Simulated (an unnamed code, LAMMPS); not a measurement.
# Settings and their price: liquid gamma-butyrolactone at 320 K (180 atoms)

Density of this cell: 1.13 g/cm³. The cell holds 180 atoms: 30 O, 60 C and 90 H. Its edges and angles: a = 12.380 Å, b = 12.380 Å, c = 12.380 Å, α = 90.0°, β = 90.0°, γ = 90.0°. 15 gamma-butyrolactone placed at random, at 1.13 g/cm³; overlaps pushed apart, then 10 ps at 470 K with MMFF94 bonds, angles, torsions, charges and radii (Halgren, J. Comput. Chem. 17, 490 (1996)) in harmonic and 12-6 forms. Snapshot after 20 ps at 320 K and fixed volume.

Geometry: as in the input.

Reference run: Kohn-Sham DFT, PBE+D4, PAW (set soft_2), plane waves (unnamed code), cutoff 420 eV, Γ point, fermi-dirac smearing of 0.025 eV.

| Property | Result |
| --- | --- |
| r.m.s. force component | 1.015 eV/Å |
| pressure | 2.897 GPa |
| gap (highest filled to lowest empty level) | 4.344 eV |
| SCF cycles | 11 |
| time | 28 s on 8 threads of Arm Neoverse V1, shared host |

Variants, in no order:
A. functional revPBE+D4
B. k-mesh 2×2×2
C. cutoff 600 eV

**Question.** Rank the variants by how far their forces lie from the reference's, least first.

B, C, A.

| variant | Δ force, r.m.s. (meV/Å) | share of r.m.s. force (%) |
| --- | --- | --- |
| B. k-mesh 2×2×2 | 0.658 | 0.0648 |
| C. cutoff 600 eV | 5.51 | 0.543 |
| A. functional revPBE+D4 | 72.6 | 7.15 |

[Hosts, paths, dates, database ids (printed as entryN), source tags and the programs' standing remarks are cut or masked in the printed files.]

[The MMFF94 radii named for the starting cell were scaled by 0.96; in molecules described by MMFF94, hydrogen bound to N, O or S took a small fixed 12-6 site in their place.]
